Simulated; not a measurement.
# The vacancy V_N (site 1) in Si3N4 (P6_3/m) at charge +3, part 2 of 2

Wanted: the geometry of V_N (site 1) at charge +3 in Si3N4 (P6_3/m), and the states that it brings. We take a cell of 126 host atoms with 1 N taken out.

Plane-wave PAW DFT, PBEsol; relaxation and single points of a defect supercell at fixed charge in a uniform background.

So far: Set-up; Relaxation, PBEsol.

## (3) Levels and charges at this geometry

Level of this step: plane-wave PAW DFT, PBEsol; single point of a charged defect supercell on the structure relaxed with PBEsol; PAW set soft_1.

Defect states can disperse in a cell of this size, so the energy is taken again at a 2×2×2 shifted mesh, on the relaxed structure. This run also reports how far each state near the gap is spread, and the spin density at the nuclei.

The sampling is now a 2×2×2 shifted mesh.

qp3_M2.point/input.yaml

```yaml
crystal:
  checkpoint: "../qp3_M2.relax.run"
  host: checkpoint
total_charge: 3
basis:
  ecutwfc: 420
  xc_grid: 2
hamiltonian:
  xc: pbesol
  pseudopotentials: { kind: paw, paw: { folder: soft_1 }, xc_functional: pbe }
kpoints:
  mp_grid: { grid: [2, 2, 2], shift: [0.5, 0.5, 0.5] }
magnetization:
  spin_polarized: true
  initial_magnetization: 2
  spin_locking: { lock_magnetization: hard }
scf:
  occupations: { method: fermi_dirac, width: 0.01 }
  max_iter: 80
output:
  forces: true
  eigenvalues: true
  charged_corrections:
    epsilon: [4.29, 4.29, 4.37]
    static_epsilon: [8.29, 8.29, 8.25]
    defect_position: [0.576408, 0.453208, 0.583333]
  eigenstates: { localisation: true }
  populations: true
  efg: {}
checkpoint:
  read: "../qp3_M2.relax.run"
  write: "../qp3_M2.point.run"
  compress: false
  write_wavefunctions: false
  write_every: 100000
```

Started as:

```console
$ dft run input.yaml --threads 4 --pin off --max-ram 15073MiB --backend cpu --events-out ev --progress --plain --runs-dir out
```

Numbers of over 12 decimals in the logs are rounded to 6 here.

The program printed:

```text
[...]
crystal.checkpoint: the structure is that of <dir>, a `relax` run, at its step 9: its result, under pbesol at a charge of 3 e; 125 atoms read, 0 with a starting moment; crystal.structure_sha256 for this input is
[...]
Crystal: 125 atoms, lattice volume = 1203.476 Å³
Basis set: ecut = 420 eV, 23609 PW (Γ), exchange–correlation on 180×180×120 points (8 copies of the dense FFT grid, shifted against one another)
Bands: 410, of which v1, the nominal top of the filled ones, is band 284 counted from 1 (283 counted from 0)
Symmetry: 1 space group operations
[...]
k-points: 4 of 8 (time reversal used)
[...]
Stability of the state it starts from, as read at its close in the collinear treatment: not read negative (Ritz values of 1 − χ₀K, real part plus size of imaginary part, from 1.0 to 1.2, by its mixing steps under no symmetry); [...]
Starting moments: Σ|m| = 2 μB on 125 of 125 sites; this step starts from the density that it was given
[...]
iter 1 solved again at ethr=3.75e-6 eV; its pass at ethr=3.10e-3 eV (dr2=2.13e-2 eV) is discarded
SCF iter   1: F=—  HF=-60601.227819 eV  |F-HF|=—  |Δ(HF+E_count)|=         —  Δρ=1.16e-3 (↑1.94e-5 ↓1.16e-3)  dr2=2.08e-2  dr2_m=3.68e-3  M=2.000 μB ∫|m|=2.127 μB  β_m=0.30  ethr=3.75e-6  ⟨swp⟩=7.0  Hψ=26583  notcnv=0
[...]
spin=Collinear: Kerker preconditioning applied to the charge; magnetization (m = ρ↑ − ρ↓) channel mixes plain (no charge-response kernel on spin).
SCF iter   2: F=—  HF=-60601.225926 eV  |F-HF|=—  |Δ(HF+E_count)|=   1.89e-3  Δρ=6.94e-4 (↑1.27e-4 ↓6.94e-4)  dr2=7.36e-3  dr2_m=1.59e-3  M=2.000 μB ∫|m|=2.127 μB  β_m=0.49  ethr=3.66e-6  ⟨swp⟩=1.5  Hψ=3296  notcnv=0
[...]
SCF iter  13: F=-60601.223079 eV  HF=-60601.223079 eV  |F-HF|=1.15e-8  |Δ(HF+E_count)|=  1.09e-10  Δρ=4.36e-7 (↑2.97e-7 ↓4.36e-7)  dr2=1.73e-8  dr2_m=3.00e-10  M=2.000 μB ∫|m|=2.130 μB  ethr=9.12e-12  ⟨swp⟩=3.0  Hψ=7119  notcnv=0
SCF 1 converged in 13 iterations: F = -60601.223079 eV  dr2 = 1.73e-8
[...]
SCF converged after 13 iterations
[...]
Magnetization: 2.0000 μB (285.0000 up, 283.0000 down)
Absolute magnetization: 2.1323 μB (∫|ρ↑−ρ↓|, with the PAW one-centre terms)
[...]
Per-site moments (μB) at R_I (Å): [(-0.000172495, 0.697330), (-0.00018328, 0.695357), (-0.000278905, 0.695352), [... 122 left out ...]
Free energy (F): -60601.223079 eV
[...]
Internal energy: -60601.217434 eV  (E = F + TS)
E sigma→0 (E₀):  -60601.220256 eV
Entropy (-TS):   -0.005645 eV (-0.045 meV/atom)
Fermi energy:    8.917218 (↑ 10.178562, ↓ 8.849511) eV
[...]
--- Forces (eV/Å), atoms counted from 1 ---
  atom   1  Si    -0.03241524    -0.00713480     0.00518087
  atom   2  Si     0.01720749    -0.05300566    -0.00997407
  [... 53 atoms left out ...]
  atom  56  Si    -0.00339308    -0.02855000     0.00651894
  [... 2 atoms left out ...]
  atom  59  Si     0.01317017     0.02675037     0.01681746
  [... 2 atoms left out ...]
  atom  62  N     -0.00463529     0.01936485     0.00749337
  [... 3 atoms left out ...]
  atom  66  N     -0.00510292    -0.00976281    -0.00175709
  [... 7 atoms left out ...]
  atom  74  N     -0.01706604     0.00633011    -0.01860476
  [... 6 atoms left out ...]
  atom  81  N      0.01212978    -0.01404153    -0.01193605
  [... 18 atoms left out ...]
  atom 100  Si    -0.01337673     0.03672012    -0.00531581
  [... 6 atoms left out ...]
  atom 107  N      0.01020492    -0.01845433     0.00110482
  [... 7 atoms left out ...]
  atom 115  N     -0.00263592     0.00926680     0.00884488
  [... 6 atoms left out ...]
  atom 122  N     -0.00226237    -0.00841063     0.01355002
  [... 3 atoms left out ...]
  max |Σ_I F_I| component: 1.83e-5 eV/Å
--- PAW observables at the nuclei: V_zz in 10²¹ V/m², potentials from the cell's mean, atoms counted from 1 ---
  [... 110 lines on atoms farther from the defect left out ...]
  atom  56  Si V_zz =    +6.161950   η = 0.0476   by run symmetry: allowed
            electrostatic potential = -1360.666217 V   contact ρ = 12822.029426 e/Å³   contact ρ_s (e/Å³): all electrons -0.013278, valence -0.012858
  [... 4 lines on atoms farther from the defect left out ...]
  atom  59  Si V_zz =    +4.237778   η = 0.4491   by run symmetry: allowed
[...]
atom  62  N  V_zz =    -4.066377   η = 0.6430   by run symmetry: allowed
[...]
atom  66  N  V_zz =    -3.501054   η = 0.4772   by run symmetry: allowed
[...]
atom  74  N  V_zz =    -3.679826   η = 0.4808   by run symmetry: allowed
[...]
atom  81  N  V_zz =    -4.032146   η = 0.4303   by run symmetry: allowed
[...]
atom 100  Si V_zz =    +4.219892   η = 0.4438   by run symmetry: allowed
[...]
atom 107  N  V_zz =    -3.510602   η = 0.4805   by run symmetry: allowed
[...]
atom 115  N  V_zz =    -3.695248   η = 0.4784   by run symmetry: allowed
[...]
atom 122  N  V_zz =    -4.017713   η = 0.4375   by run symmetry: allowed
[...]
F Makov-Payne    = n/a  (the rows are of the electrons' constant alone; dft place-levels tells what screens the charge)
[...]
--- Band table (eV; the first three rows and the last of 8) ---
[...]
[... further k-points left out ...]
--- Löwdin populations: 125 sites ---
  site symbol       q [e]    m [muB]
     0     Si      2.5947    -0.0024
     1     Si      2.5899    -0.0020
  [... 53 atoms left out ...]
    55     Si      2.8230    -0.0003
  [... 2 atoms left out ...]
    58     Si      2.8531     0.0002
  [... 2 atoms left out ...]
    61      N      5.8978     0.0205
  [... 3 atoms left out ...]
    65      N      5.8898     0.0149
  [... 7 atoms left out ...]
    73      N      5.8822     0.0112
  [... 6 atoms left out ...]
    80      N      5.8860     0.0128
  [... 18 atoms left out ...]
    99     Si      2.8535     0.0002
  [... 6 atoms left out ...]
   106      N      5.8893     0.0156
  [... 7 atoms left out ...]
   114      N      5.8823     0.0107
  [... 6 atoms left out ...]
   121      N      5.8858     0.0133
  [... 3 atoms left out ...]
  spilling = 0.014220 (of n_electrons = 568.000000)
```

The job ended after 7.3 min (4 threads of Arm Neoverse V2, shared host; peak memory 9 GiB).

Under PBEsol at a 2×2×2 shifted mesh the largest force component on this structure is 0.11 eV/Å, so it isn't at rest in these settings.

States next to the filling edge at the first k-point, on the run's own zero (eigenstates.tsv). The participation number counts the atoms that a state is spread over, of 125; bands count from 0.

```
spin  band  energy (eV)  occupation  participation  largest share on  share
down   277        8.552        1.00           22.1               N20   0.13
down   278        8.559        1.00           47.1               N24   0.06
down   279        8.619        1.00           24.1              N105   0.08
down   280        8.646        1.00           57.0               N64   0.04
down   281        8.754        1.00           38.6              N103   0.07
down   282        8.834        0.82           41.8               N65   0.06
down   283        8.865        0.18           49.3              N104   0.05
down   284        8.959        0.00           51.9               N64   0.04
down   285       11.396        0.00            7.6              Si59   0.23
down   286       12.012        0.00            8.3              Si56   0.25
down   287       13.264        0.00           15.5              Si56   0.16
  up   279        8.513        1.00           56.8               N20   0.05
  up   280        8.569        1.00           62.3               N22   0.03
  up   281        8.680        1.00           34.4              N103   0.08
  up   282        8.728        1.00           33.0              N105   0.06
  up   283        8.782        1.00           71.1              N104   0.03
  up   284        8.865        1.00           62.9               N64   0.03
  up   285       11.387        0.00            7.6              Si59   0.23
  up   286       12.005        0.00            8.3              Si56   0.25
  up   287       13.255        0.00           15.4              Si56   0.16
  up   288       14.154        0.00          111.2               Si2   0.02
  up   289       14.209        0.00          103.5              Si55   0.02
```

Löwdin populations of the atoms near the centre, and their excess over far atoms of the same element, which can also hold differences between inequivalent host sites (the log counts sites from 0):

```
 atom  distance from the centre (Å)  electrons  excess
Si100                          1.60      2.854   0.261
 Si59                          1.60      2.853   0.261
 Si56                          1.61      2.823   0.230
  N62                          2.60      5.898  -0.006
 N122                          2.62      5.886  -0.018
  N81                          2.62      5.886  -0.018
 N115                          2.66      5.882  -0.022
  N74                          2.66      5.882  -0.022
```

The largest moments in the atoms' spheres: N104 0.05, N21 0.05, N64 0.05, N23 0.04, N106 0.04, N22 0.04 μB.

Isotropic hyperfine couplings from the contact spin densities (Fermi contact term with core polarisation, no dipolar part), the largest:

```
atom  isotope  distance from the centre (Å)  contact spin density (e/Å³)  A (MHz)
Si86     29Si                          5.65                      -0.0422      2.8
 Si3     29Si                          5.65                      -0.0413      2.7
Si48     29Si                          4.87                      -0.0403      2.7
Si94     29Si                          6.50                      -0.0396      2.6
Si98     29Si                          6.48                      -0.0392      2.6
Si16     29Si                          7.86                      -0.0391      2.6
Si11     29Si                          6.50                      -0.0390      2.6
Si60     29Si                          6.80                      -0.0389      2.6
 Si6     29Si                          6.29                      -0.0388      2.6
Si15     29Si                          6.49                      -0.0383      2.5
```

From the caveats of place-levels on the PBEsol run of this state at a 2×2×2 shifted mesh, each cut to its opening words:

- charge +3 (2 μB): it parts from the run at its places by a charge that spreads by about 2.7 Å along one vector (1.5 Å or more is wide), by its potential at epsilon [4.29, 4.29, [...]
- charge +3 (2 μB): its alignment with the host at atomic sites is doubtful: the mean over the far sites moves by +0.1747 eV from their farther parts to their nearer, more than [...]
- charge +3 (2 μB): its displacements don't fall off away from the defect: farther atoms stand 0.022 Å off the host's places
- charge +3 (2 μB): its moments are held at its close (magnetization.spin_locking), by a field of 0.065 eV a Bohr magneton, and its energy and levels are of the state that this [...]

## (4) What came out

```
charge                                                                 : +3
total moment                                                           : 2.00 μB, locked in the input
energy over the lowest state of this charge, uncorrected               : 0.07 eV
energy gained in the first finished relaxation of this state as set up : 6.89 eV, from the randomly displaced start
largest displacement from the ideal sites                              : 0.14 Å
atoms nearest to the centre                                            : Si 1.60, Si 1.60, Si 1.61, N 2.60, N 2.62, N 2.62, N 2.66, N 2.66 Å
states at the filling edge                                             : filled in part
largest moment in an atom's sphere                                     : 0.05 μB on N104; 2 others come within a tenth of that
```

In words: At charge +3 the cell relaxes by 6.89 eV from its start (a figure that depends in part on that start) in its first finished relaxation; after the last one (PBEsol) atoms stand up to 0.14 Å from the ideal sites. place-levels (PBEsol) holds charge +3 at 0 μB (lowest) and 2 μB (0.06 eV over the lowest), and puts (+3/+2) at 0.00 eV (with band filling) above the valence top, with a gap of 4.53 eV. Another run of this charge, with another spin or start, lies 0.07 eV lower under PBEsol at a 2×2×2 shifted mesh, a margin that sampling or further relaxation can turn. The energy fell by 6.892 eV from the randomly displaced start; against the sites as typed, N74 ends farthest off, by 0.14 Å, once the mean shift is taken out. Under PBEsol at a 2×2×2 shifted mesh, some levels at the filling edge are filled in part, under a smearing of 0.01 eV. Under PBEsol the spin or a carrier reads as spread out; as far as it is, those hyperfine couplings shrink as the cell grows and aren't those of a centre alone. Keep in mind: the images are only 8.5 Å apart; PBEsol makes the gap too small and tends to spread out bound carriers; force components of up to 0.11 eV/Å remain in a run at the final settings.

[Logs are printed without paths, hosts, clocks, repeated set-up lines and the standing remarks that a program may print on its own settings, such as how far it seeks lower states.]

[Hosts, paths, dates, database ids (printed as entryN), source tags and the programs' standing remarks are cut or masked in the printed files.]

[A defect's name tells the site on which it was built; relaxed atoms can leave that site.]

[For some hosts the program warned that the k-mesh of the response run may be too coarse for force constants and the static dielectric constant; such warnings are not shown here.]
